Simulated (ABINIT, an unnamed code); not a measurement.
Two runs on PtSeS (P3m1).

```xyz
3
Lattice="3.6825 0.0000 0.0000 -1.8412 3.1891 0.0000 0.0000 0.0000 5.4264" Properties=species:S:1:pos:R:3 pbc="T T T"
Pt    0.0000    2.1261    0.0438
Se    0.0000    0.0000    4.1331
S     1.8412    1.0630    1.2495
```

The cell and positions are those that the Materials Project relaxed with its own functionals (PBE, PBE+U or r2SCAN), kept fixed. Spin-orbit coupling is left out unless a run names it.

The first (ABINIT, G0W0 on LDA, norm-conserving files, 3×3×2 mesh, 62 bands, screening to 114.3 eV, Godby-Needs plasmon pole) moved the gap on the mesh from 0.39 eV to 1.40 eV.

**Question.** What gap does the second give (unnamed code, G0W0 on LDA, PAW, 3×3×2 mesh, 62 bands, screening to 114.29 eV, contour deformation)?

1.06 eV, that is −0.34 eV from the first. The starting gaps already differ by +0.02 eV, and the corrections by −0.36 eV.

In the G0W0 run levels were corrected at 2 k points alone, so a gap called «on the mesh» is the least over those, and an edge elsewhere would be missed.

The 3×3×2 mesh is coarse for this cell (its supercell is 11 Å along the shortest edge). The RPA ε∞ on it, from the LDA start, is 7.81 and 14.97; such meshes misread the long-range screening, most where the gap is narrow.

Wall times in the study that this comes from, which may hold more runs than are used here (LDA, PtSeS, 3 atoms), on shared hosts:

| program | run | k-mesh | cutoff | bands | empty bands | screening cutoff | frequencies | hardware | wall time |
| --- | --- | --- | --- | --- | --- | --- | --- | --- | --- |
| unnamed code | G0W0 | 3×3×2 | 420 eV | – | 42 | 114.3 eV | contour deformation | 4 threads of Arm Neoverse N1 | 4.8 s |

Each time is that of one step. Some steps read the files of earlier runs, which need not all be listed here.

[Paths, hosts, dates, memory and timing lines, banners, echoed tables and standing remarks are left out of the program output.]

[Logs are printed without paths, hosts, clocks, repeated set-up lines and the standing remarks that a program may print on its own settings, such as how far it seeks lower states.]

[Runs of the session that timed out or met a known fault of the program may be left out.]

[Hosts, paths, dates, database ids (printed as entryN), source tags and the programs' standing remarks are cut or masked in the printed files.]

[G0W0 gaps are taken among the corrected bands and points alone; a level outside them can change the order at an edge.]

[Where the unnamed code stands beside ABINIT at settings called matched, ABINIT's density can come from a denser mesh and the files from another edition; pairs whose starting gaps differed by over 0.03 eV were left out, so agreement reads better than it is.]
